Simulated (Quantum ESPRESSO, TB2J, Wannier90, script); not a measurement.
# MnO: a test of exchange couplings that could not be completed, part 2 of 2

Aim: exchange couplings of MnO from a Wannier model, and a test of them on the energies of other orders.

Quantum ESPRESSO, Wannier90 and TB2J; PBE, plane waves, collinear spins.

So far. Step 2 (Self-consistent run): The run ends ferromagnetic, in the typed pattern.

## Step 7: Couplings by TB2J

On the command line:

```
$ OMP_NUM_THREADS=1 wann2J.py --posfile POSCAR --efermi 9.3409 --kmesh 9 9 9 --elements Mn --prefix_up w_up --prefix_down w_dn --emin -20.4 --nz 60 --rcut 8 --np 1 --output_path TB2J_results > tb2j.out
```

Numbers of over 12 decimals in the logs are rounded to 6 here.

Log:

```text
TB2J version 0.9.22
Copyright (C) 2018-2026  TB2J group.
This software is distributed with the 2-Clause BSD License, without any warranty. For more details, see the LICENSE file delivered with this software.
Reading atomic structure from file ./POSCAR.
Reading Wannier90 hamiltonian: spin up.
Reading Wannier90 hamiltonian: spin down.
Starting to calculate exchange.
Using CPU for calculation.
starting to prepare eigenvalues and eigenvectors for 729 k-points...
Finished preparing eigenvalues and eigenvectors.
starting to prepare eigenvalues and eigenvectors for 729 k-points...
Finished preparing eigenvalues and eigenvectors.
A gap is found at -19.670638, set emin to it.
Green's function Calculation started.
All calculation finished. The results are in TB2J_results directory.
```

The first shells as TB2J gives them (meV; mean, least and largest), not tested:

```csv
pair,distance (Å),pairs,mean,least,largest
Mn-Mn,3.432,6,-24.1,-24.2,-24.1
Mn-Mn,3.438,6,-23.4,-23.5,-23.1
Mn-Mn,4.854,2,0.757,0.757,0.757
Mn-Mn,4.861,4,0.756,0.756,0.756
Mn-Mn,5.943,10,1.06,0.925,1.16
```

## Step 8: Order ferro +

order.in reads:

```
&control
  calculation = 'scf', prefix = 'w', outdir = './tmp', pseudo_dir = './pseudo'
/
&system
  ibrav = 0, nat = 2, ntyp = 2
  ecutwfc = 82
  occupations = 'smearing', smearing = 'gauss', degauss = 0.009996
  nspin = 2
  starting_magnetization(1) = 0.450
/
&electrons
  conv_thr = 1e-07, mixing_beta = 0.25, mixing_mode = 'local-TF', electron_maxstep = 100
/
CELL_PARAMETERS angstrom
 2.97129352 -1.71698138 0.00000000
 2.97129352 1.71698138 0.00000000
 -1.98462875 0.00000000 2.81030925
ATOMIC_SPECIES
 Mn 1.0 Mn.upf
 O 1.0 O.upf
ATOMIC_POSITIONS crystal
 Mn 0.50019900 0.50019900 0.50066500
 O 0.74980250 0.74980250 0.24933600
K_POINTS automatic
 11 11 11 0 0 0
```

On the command line:

```
$ OMP_NUM_THREADS=1 mpirun -n 4 pw.x -nk 4 -in order.in > order.out
```

Log:

```text
[excerpt: banner, timings and solver notes left out]
[banner, memory and clock lines left out]
     bravais-lattice index     =            0
     lattice parameter (alat)  =       6.4850  a.u.
     unit-cell volume          =     193.5048 (a.u.)^3
     number of atoms/cell      =            2
     number of atomic types    =            2
     number of electrons       =        21.00
[...]
xc contribution           =     -45.10790615 Ry
     ewald contribution        =    -146.05323733 Ry
     total magnetization       =     5.00 Bohr mag/cell
     absolute magnetization    =     5.00 Bohr mag/cell
     convergence has been achieved in  11 iterations
     XML data file, charge density, pseudopotentials, collected wavefunctions
                                        0.00s GPU  (    6417 calls)
                                        0.00s GPU  (    6417 calls)
[key lines of the parts left out:]
!    total energy              =    -250.93990945 Ry
the Fermi energy is     9.3487 ev
```

The job ended after 55 s (4 MPI ranks; 3.7 min of CPU time).

The run ends ferromagnetic, with a largest moment of 4.04 μB and 0.000 eV an atom from the first run.

## Step 9: Order antiferro q=(0,1/2,1/2) +−

order.in reads:

```
&control
  calculation = 'scf', prefix = 'w', outdir = './tmp', pseudo_dir = './pseudo'
/
&system
  ibrav = 0, nat = 4, ntyp = 3
  ecutwfc = 82
  occupations = 'smearing', smearing = 'gauss', degauss = 0.009996
  nspin = 2
  starting_magnetization(1) = 0.450
  starting_magnetization(2) = -0.450
/
&electrons
  conv_thr = 1e-07, mixing_beta = 0.25, mixing_mode = 'local-TF', electron_maxstep = 100
/
CELL_PARAMETERS angstrom
 2.97129352 -1.71698138 0.00000000
 5.94258703 3.43396276 0.00000000
 0.98666476 1.71698138 2.81030925
ATOMIC_SPECIES
 Mn1 1.0 Mn.upf
 Mn2 1.0 Mn.upf
 O 1.0 O.upf
ATOMIC_POSITIONS crystal
 Mn1 0.50019900 0.99976700 0.50066500
 Mn2 0.50019900 0.49976700 0.50066500
 O 0.74980250 0.25023325 0.24933600
 O 0.74980250 0.75023325 0.24933600
K_POINTS automatic
 11 6 11 0 0 0
```

Log:

```text
[excerpt: banner, timings and solver notes left out]
[banner, memory and clock lines left out]
     bravais-lattice index     =            0
     lattice parameter (alat)  =       6.4850  a.u.
     unit-cell volume          =     387.0097 (a.u.)^3
     number of atoms/cell      =            4
     number of atomic types    =            3
     number of electrons       =        42.00
[...]
xc contribution           =     -90.10203907 Ry
     ewald contribution        =    -292.10647474 Ry
     total magnetization       =    -0.00 Bohr mag/cell
     absolute magnetization    =     9.12 Bohr mag/cell
     convergence has been achieved in  13 iterations
     XML data file, charge density, pseudopotentials, collected wavefunctions
                                        0.00s GPU  (    9539 calls)
                                        0.00s GPU  (    9539 calls)
[key lines of the parts left out:]
!    total energy              =    -501.91919883 Ry
the Fermi energy is     8.7538 ev
```

It took 4.6 min on 4 MPI ranks.

The run ends antiferromagnetic, with a largest moment of 3.90 μB and -0.134 eV an atom from the first run.

## Step 10: Order antiferro q=(0,1/2,0) +−

This run holds the same structure in another cell (α 60.1 → 120.0°, β 90.1 → 120.0°).

Changes to order.in since step 9:

```diff
@@ -17,3 +17,3 @@
  5.94258703 3.43396276 0.00000000
- 0.98666476 1.71698138 2.81030925
+ -1.98462875 0.00000000 2.81030925
 ATOMIC_SPECIES
@@ -23,6 +23,6 @@
 ATOMIC_POSITIONS crystal
- Mn1 0.50019900 0.99976700 0.50066500
- Mn2 0.50019900 0.49976700 0.50066500
- O 0.74980250 0.25023325 0.24933600
- O 0.74980250 0.75023325 0.24933600
+ Mn1 0.50019900 0.25009950 0.50066500
+ Mn2 0.50019900 0.75009950 0.50066500
+ O 0.74980250 0.37490125 0.24933600
+ O 0.74980250 0.87490125 0.24933600
 K_POINTS automatic
```

Log:

```text
[excerpt: banner, timings and solver notes left out]
[banner, memory and clock lines left out]
     bravais-lattice index     =            0
     lattice parameter (alat)  =       6.4850  a.u.
     unit-cell volume          =     387.0097 (a.u.)^3
     number of atoms/cell      =            4
     number of atomic types    =            3
     number of electrons       =        42.00
[...]
xc contribution           =     -90.12155651 Ry
     ewald contribution        =    -292.10647474 Ry
     total magnetization       =    -0.00 Bohr mag/cell
     absolute magnetization    =     9.32 Bohr mag/cell
     convergence has been achieved in  12 iterations
     XML data file, charge density, pseudopotentials, collected wavefunctions
                                        0.00s GPU  (    9002 calls)
                                        0.00s GPU  (    9002 calls)
[key lines of the parts left out:]
!    total energy              =    -501.91045285 Ry
the Fermi energy is     8.9610 ev
```

The job ended after 4.2 min (4 MPI ranks).

The run ends antiferromagnetic, with a largest moment of 3.93 μB and -0.104 eV an atom from the first run.

## Step 11: Outcome

| Item | Value |
| --- | --- |
| test of the couplings | not completed |

**Reading.** The Wannier model misses the run's bands near the Fermi energy by more than the limits of 50 meV r.m.s. or 400 meV, so its couplings aren't tested.

[Logs and program files are shortened in this print: banners, set-up blocks, solver, clock and traceback lines can be left out without a mark of their own.]

[Logs are printed without paths, hosts, clocks, repeated set-up lines and the standing remarks that a program may print on its own settings, such as how far it seeks lower states.]

[Hosts, paths, dates, database ids (printed as entryN), source tags and the programs' standing remarks are cut or masked in the printed files.]

[Where a cell is said to come from a database of computed structures, the database is the Materials Project.]

[Lattice constants of own cells that a recipe calls measured were typed without a cited source.]

[This study's Quantum ESPRESSO runs used version 7.5.]
